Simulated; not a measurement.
# Effective band structure of CeRh3, part 2 of 2

How much of the parent's band structure survives the superstructure in CeRh3? Spin–orbit coupling is left out of the bands unless a step names it.

DFT, LDA+U, plane-wave PAW, default files, scalar-relativistic.

So far: Set-up; Unfolding onto the small cell.

In doubt: a part-filled 4f shell, where there is one, can sit in one of many states, so energies may not be the lowest and differences between runs may mislead.

### Step 2. Unfolding onto the small cell (continued)

Peaks of A(k,E) at the labelled points: for each region the eleven nearest the zero at most, each over 6 % of that point's highest, and the highest may be left out; weight and spread sum the levels within three half widths or 0.3 eV, so near peaks share levels. Peaks of the spectral function, the first 40 of 52 rows:

| point | weight on | E (eV) | A (1/eV) | weight near the peak | rms spread of levels (eV) |
| --- | --- | --- | --- | --- | --- |
| Γ | total | -6.1 | 5.087 | 1.595 | 0 |
| Γ | total | -2.1 | 15.72 | 4.931 | 0 |
| Γ | total | -0.4 | 9.244 | 2.871 | 0 |
| Γ | total | 0.96 | 5.142 | 3.467 | 0.131 |
| Γ | total | 1.22 | 7.225 | 3.467 | 0.131 |
| X | total | -6.1 | 0.554 | 0.135 | 0 |
| X | total | -5.4 | 4.247 | 1.284 | 0 |
| X | total | -4.72 | 6.41 | 1.933 | 0 |
| X | total | -4.4 | 2.529 | 0.611 | 0 |
| X | total | -2.1 | 1.175 | 0.356 | 0 |
| X | total | -0.4 | 1.339 | 0.376 | 0 |
| X | total | 0.36 | 2.636 | 0.667 | 0 |
| X | total | 0.82 | 8.625 | 3.557 | 0.069 |
| X | total | 0.92 | 8.133 | 5.044 | 0.165 |
| X | total | 1.22 | 7.087 | 3.511 | 0.133 |
| U | total | -3.2 | 3.984 | 1.197 | 0 |
| U | total | -2.46 | 0.653 | 0.151 | 0 |
| U | total | -1.78 | 1.139 | 0.376 | 0.072 |
| U | total | -1.06 | 6.166 | 2.219 | 0.047 |
| U | total | -0.44 | 2.191 | 0.586 | 0 |
| U | total | 0.14 | 2.78 | 0.8 | 0 |
| U | total | 0.56 | 1.172 | 0.244 | 0 |
| U | total | 1.18 | 4.874 | 2.977 | 0.12 |
| U | total | 1.4 | 5.499 | 3.445 | 0.164 |
| K | total | -3.2 | 3.984 | 1.197 | 0 |
| K | total | -2.46 | 0.653 | 0.151 | 0 |
| K | total | -1.78 | 1.139 | 0.376 | 0.072 |
| K | total | -1.06 | 6.166 | 2.219 | 0.047 |
| K | total | -0.44 | 2.191 | 0.586 | 0 |
| K | total | 0.14 | 2.78 | 0.8 | 0 |
| K | total | 0.56 | 1.172 | 0.244 | 0 |
| K | total | 1.18 | 4.874 | 2.977 | 0.12 |
| K | total | 1.4 | 5.499 | 3.445 | 0.164 |
| L | total | -5.14 | 4.777 | 1.5 | 0 |
| L | total | -3.8 | 1.676 | 0.5 | 0 |
| L | total | -2.66 | 4.948 | 1.5 | 0 |
| L | total | -2 | 5.293 | 2.5 | 0.132 |
| L | total | -1.74 | 3.853 | 2.5 | 0.132 |
| L | total | 0.44 | 5.473 | 2 | 0.067 |
| L | total | 1.08 | 7.032 | 3 | 0.064 |

The DOS has structure finer than the step of the table below, so its rows give means over 1 eV, whole bins alone (the curve runs from -19.5 to 1.77 eV). Peaks (eV: height): total -17.6: 17.8, -1.7: 14.7, 1.4: 49.5; Rh 4d -3.3: 6.41, -1.7: 12.6, 1.4: 2.30; Ce 5d -4.2: 1.23, -3.2: 0.733, -1.7: 0.976, 0.2: 0.475; Rh 5s -17.9: 0.614, -4.2: 0.839, -1.5: 0.435, 1.5: 0.142; Ce 4f 1.4: 46.7.

* holds the states left over by the projection beside any projected weight of its own, shared among the starred shells. The DOS by E, zero at the Fermi level; means over each step; 7 of 9 lines; values in states/eV/cell:

| E (eV) | total | Rh 4d | Ce 5d | Rh 5s | Ce 4f | Ce 6s | Ce 6p* |
| --- | --- | --- | --- | --- | --- | --- | --- |
| -19 | 0 | 0 | 0 | 0 | 0 | 0 | 0 |
| -18 | 5.91 | 0.139 | 0.0176 | 0.138 | 3.5e-4 | 0.00888 | 0 |
| -17 | 0.0894 | 9.6e-4 | 9.4e-5 | 1.6e-4 | 0 | 7.5e-6 | 0 |
| -16 | 0 | 0 | 0 | 0 | 0 | 0 | 0 |
| -15 | 0 | 0 | 0 | 0 | 0 | 0 | 0 |
| -14 | 0 | 0 | 0 | 0 | 0 | 0 | 0 |
| -13 | 0 | 0 | 0 | 0 | 0 | 0 | 0 |
| -12 | 0 | 0 | 0 | 0 | 0 | 0 | 0 |
| -11 | 0 | 0 | 0 | 0 | 0 | 0 | 0 |
| -10 | 0 | 0 | 0 | 0 | 0 | 0 | 0 |
| -9 | 0 | 0 | 0 | 0 | 0 | 0 | 0 |
| -8 | 0 | 0 | 0 | 0 | 0 | 0 | 0 |
| -7 | 0 | 0 | 0 | 0 | 0 | 0 | 0 |
| -6 | 0.0805 | 0.0119 | 5.6e-4 | 0.0404 | 0 | 0.0265 | 7.0e-4 |
| -5 | 1.72 | 0.968 | 0.326 | 0.302 | 0.00532 | 0.0923 | 0.0133 |
| -4 | 6.52 | 4.76 | 0.947 | 0.507 | 0.0564 | 0.158 | 0.0442 |
| -3 | 5.91 | 4.85 | 0.513 | 0.178 | 0.0832 | 0.178 | 0.0480 |
| -2 | 8.70 | 7.39 | 0.629 | 0.256 | 0.215 | 0.0409 | 0.111 |
| -1 | 6.34 | 5.24 | 0.325 | 0.254 | 0.337 | 0.0338 | 0.0755 |
| 0 | 3.73 | 2.70 | 0.387 | 0.146 | 0.202 | 0.210 | 0.0257 |
| 1 | 13.3 | 1.14 | 0.200 | 0.0650 | 11.7 | 0.0743 | 0.0199 |

Sums over each group's atoms; a table of it gives point samples, which can step over narrow peaks. DOS of the group against E, zero at the Fermi level; values in states/eV:

```
E (eV)  Rh2: Rh 4d  Ce1: Ce 5d  Rh2: Rh 5s  Ce1: Ce 4f  Ce1: Ce 6s  Ce1: Ce 5p
   -19           0           0           0           0           0           0
   -18       0.115      0.0129       0.243      2.6e-4      0.0118        1.14
   -17           0           0           0           0           0           0
   -16           0           0           0           0           0           0
   -15           0           0           0           0           0           0
   -14           0           0           0           0           0           0
   -13           0           0           0           0           0           0
   -12           0           0           0           0           0           0
   -11           0           0           0           0           0           0
   -10           0           0           0           0           0           0
    -9           0           0           0           0           0           0
    -8           0           0           0           0           0           0
    -7           0           0           0           0           0           0
    -6     0.00683      1.2e-4      0.0277           0      0.0199           0
    -5       0.720       0.284       0.262     0.00297      0.0904           0
    -4        5.20        1.11       0.495      0.0593       0.127           0
    -3        5.49       0.561       0.178       0.103       0.150           0
    -2        7.45       0.647       0.232       0.149      0.0312           0
    -1        4.95       0.256       0.252       0.317      0.0163           0
     0        2.30       0.428       0.156       0.195       0.238           0
     1       0.440       0.158      0.0549        6.98      0.0552           0
```

This run's widths, added to any smearing of the DOS itself: Gaussian 0.6 eV, Lorentzian 0.1 eV plus 0.08 an eV of depth. Table of intensity by binding energy, zero at the Fermi level; values in % of the maximum within 13 eV:

```
binding energy (eV)  21.2 eV  60 eV  1486.7 eV  5950 eV
                 -1     1.63   1.59       1.65     1.93
                  0     19.8   19.1       19.4     20.9
                  1     64.4   66.6       65.9     66.0
                  2     86.0   83.9       84.7     85.3
                  3     61.5   57.7       59.3     61.9
                  4     59.8   51.6       54.7     61.5
                  5     19.1   15.3       17.0     21.9
                  6     3.16   2.71       3.10     4.71
                  7     1.25   1.12       1.33     2.21
                  8    0.714  0.666      0.865     1.77
                  9    0.470  0.462      0.687     1.74
                 10    0.334  0.356      0.628     1.94
                 11    0.251  0.300      0.650     2.35
                 12        -  0.278      0.753     3.07
                 13        -  0.291      0.977     4.35
                 14        -  0.353       1.44     6.78
                 15        -  0.527       2.50     12.2
                 16        -   1.07       5.58     27.8
                 17        -   3.20       17.5     88.1
                 18        -   5.01       27.7      140
                 19        -   1.78       9.73     48.9
```

Maxima picked by a test of local sharpness, so broad peaks and shoulders can be missing; peaks within 0.45 eV of a curve's cut are left out. Valence peaks, by row:

| photon energy (eV) | binding energy (eV) | height (% of the maximum within 13 eV) | main shell | its share (%) |
| --- | --- | --- | --- | --- |
| 21.2 | 3.35 | 65.06 | Rh 4d | 84.42 |
| 21.2 | 1.65 | 100 | Rh 4d | 89.39 |
| 60 | 17.75 | 5.348 | Ce 5p | 86.6 |
| 60 | 3.25 | 60.32 | Rh 4d | 95.93 |
| 60 | 1.65 | 100 | Rh 4d | 93.82 |
| 1487 | 17.75 | 29.59 | Ce 5p | 97.17 |
| 1487 | 3.3 | 62.22 | Rh 4d | 92.17 |
| 1487 | 1.65 | 100 | Rh 4d | 93.02 |
| 5950 | 17.75 | 149.1 | Ce 5p | 99 |
| 5950 | 3.35 | 66.01 | Rh 4d | 81.56 |
| 5950 | 1.65 | 100 | Rh 4d | 87.62 |

Shapes are the site's partial DOS without matrix elements, which overweights lines from ligand s bands. Intensity, Rh L-beta2 against emission energy less the core level's binding energy, zero at the Fermi level; read off at these points:

```csv
emission energy less the core level's binding energy (eV),"intensity, Rh L-beta2 (% of the unpolarised maximum)"
-19.50,1.10
-19.00,1.25
-18.50,1.40
-18.00,1.53
-17.50,1.59
-17.00,1.59
-16.50,1.57
-16.00,1.56
-15.50,1.59
-15.00,1.64
-14.50,1.73
-14.00,1.84
-13.50,1.98
-13.00,2.16
-12.50,2.36
-12.00,2.61
-11.50,2.91
-11.00,3.26
-10.50,3.69
-10.00,4.22
-9.50,4.88
-9.00,5.71
-8.50,6.79
-8.00,8.21
-7.50,10.2
-7.00,12.9
-6.50,16.8
-6.00,22.7
-5.50,31.4
-5.00,43.2
-4.50,57.1
-4.00,70.6
-3.50,81.4
-3.00,89.3
-2.50,95.7
-2.00,99.8
-1.92,100.0
-1.50,97.1
-1.00,85.3
-0.50,68.0
0.00,50.1
0.50,35.3
1.00,24.8
```

Sums over each group's atoms; left-over states aren't shared out by site. Site centres, by row:

| group | element | shell | occupied states | centre of occupied part (eV) | centre up to the window's top (eV) |
| --- | --- | --- | --- | --- | --- |
| Ce1 | Ce | 6s | 0.6445 | -3.235 | -2.284 |
| Ce1 | Ce | 5p | 5.68 | -17.76 | -17.76 |
| Ce1 | Ce | 5d | 2.953 | -3.015 | -2.52 |
| Ce1 | Ce | 4f | 0.7914 | -1.631 | 1.134 |
| Rh2 | Rh | 5s | 1.754 | -4.323 | -3.899 |
| Rh2 | Rh | 4d | 24.64 | -2.48 | -2.178 |

Shapes are the site's partial DOS without matrix elements, which overweights lines from ligand s bands. Emission peaks, by row:

```
      line  energy (eV)  height (%)
Rh L-beta2         -1.9         100
```

The spectra weight each projected shell by its atomic cross section (Dirac–Hartree–Slater) and angular factor, for unpolarised light with the analyser at 90° from the beam. Broadening, on top of any smearing of the DOS itself: a Gaussian of 0.6 eV and a Lorentzian of 0.1 eV plus 0.08 times the binding energy (full widths), Fermi edge at 300 K. Curves are cut 10 eV under the photon energy, above any shell that the free atom's threshold puts out of reach, or at the lower edge of the window: 11.2 eV at 21.2 eV, 19.6 eV at 60 eV, 19.6 eV at 1486.7 eV and 19.6 eV at 5950 eV. A star in tables and legends marks shells that hold the states left over by the projection (0.6 % of the filled ones), a stand-in for orbitals that the files don't project on. Dipole terms alone, which is rough above 3 keV; no background, satellites or final-state effects.

Share of each shell in the spectrum's area (%), by photon energy:

```
shell  21.2 eV  60 eV  1486.7 eV  5950 eV
Ce 5p      0.0    3.8       19.2     53.6
Ce 5d     14.5    1.7        4.0      3.7
Ce 4f      0.3    3.5        1.6      0.3
Rh 5s      0.0    0.2        1.0      3.5
Rh 4d     85.1   90.8       73.9     37.8
```

Cross sections used, in Mb an electron:

```
shell  21.2 eV  60 eV  1486.7 eV  5950 eV
Ce 5p        -   0.17     0.0016   9.1e-5
Ce 5d      3.6   0.11     6.8e-4   1.3e-5
Ce 4f     0.19    1.2     0.0011   4.0e-6
Rh 5s    0.015  0.022     2.5e-4   1.8e-5
Rh 4d      3.0   0.83     0.0015   1.7e-5
```

States with weight above 0.08 nearest the zero at Γ of the zone, within the window kept, -6.1 to 2.0 eV (levels that the program groups as degenerate share a row):

| E (eV) | weight, total | spin |
| --- | --- | --- |
| -2.10 | 2.46 | down |
| -2.10 | 2.46 | up |
| -0.41 | 1.44 | down |
| -0.41 | 1.44 | up |
| 0.94 | 0.66 | down |
| 0.94 | 0.66 | up |
| 1.20 | 0.77 | down |
| 1.20 | 0.77 | up |
| 1.24 | 0.30 | down |
| 1.24 | 0.30 | up |

States with weight above 0.08 nearest the zero at X of the zone, within the window kept, -6.1 to 2.0 eV (levels that the program groups as degenerate share a row):

```
E (eV)  weight, total  spin
 -0.41           0.19  down
 -0.41           0.19    up
  0.34           0.33  down
  0.34           0.33    up
  0.80           1.00  down
  0.80           1.00    up
  0.94           0.78  down
  0.94           0.78    up
  1.20           0.74  down
  1.20           0.74    up
```

At this lattice the functional leaves a pressure of -6.1 GPa, which narrows the bands against the functional's own equilibrium. The starting moments died away, so the state found is non-magnetic. At the Fermi level the DOS is 3.33 states/eV a cell, and on the broadened curves Rh 4d holds 66 % of the total there.

### Step 3. Results

```
least gap of the main run, on its meshes and path                                                       : under 0.05 eV or none
weight of the stored levels near the edges (6 eV each way at most) held by levels of under half a state : 52 %, in 25.9 levels a point
strongest listed peak within 13 eV of the zero, at 1486.7 eV                                            : 1.6 eV binding, mostly Rh 4d
strongest listed peak within 13 eV of the zero, at 21.2 eV                                              : 1.6 eV binding, mostly Rh 4d
Rh 4d centre of the filled part                                                                         : -2.48 eV (8.2 states an atom)
```

What this shows: In CeRh3, 20 % of the unfolded weight of the stored levels near the edges (6 eV each way at most) lies in levels of weight 0.8 or more, which follow one band of the small cell, and 52 % in levels under 0.5 (counting the strongest levels, 40 or so a point); close or degenerate levels can share a band's weight without a visible splitting, and the cell has no clear gap on its mesh. At 21.2 eV the valence spectrum has its highest listed peaks within 10.8 eV at 1.6 eV (Rh 4d) and 3.4 eV (Rh 4d). At 1486.7 eV the valence spectrum has its highest listed peaks within 13 eV at 1.6 eV (Rh 4d) and 3.3 eV (Rh 4d). The shell named is the one with most of the intensity, cross sections included, not always the one with most states there. Band theory can't give the multiplets or the screened and unscreened peaks that open f shells show in photoemission, so the f part is a rough guide. Spin–orbit coupling is left out, which matters for the heavy atoms here. The small cell is a construct: the lattice that results if the sites told apart by the superstructure are taken as alike. No such crystal need exist. Point labels of the unfolded spectra are those of the small cell's ideal zone; band tables of other cells use their own zones, and a strained cell shifts the points a little. In an ordered cell, fractional weights come from the new period, which folds the small cell's bands onto each other and mixes them.

Measured cost: 52 s on 4 threads of Intel Xeon Platinum 8259CL at 2.50GHz (Skylake/Cascade Lake), shared host (SCF, states at listed k-points, bands and DOS, LDA+U, spin-polarised, CeRh3, 4 atoms, k-mesh 8×8×8, cutoff 420 eV, dense mesh 12×12×12).

[Logs are printed without paths, hosts, clocks, repeated set-up lines and the standing remarks that a program may print on its own settings, such as how far it seeks lower states.]

[Hosts, paths, dates, database ids (printed as entryN), source tags and the programs' standing remarks are cut or masked in the printed files.]

[Maps of the electrostatic potential energy from the program leave out the sawtooth potential of an applied field or a dipole correction, so their vacuum need not be flat; work functions include it.]
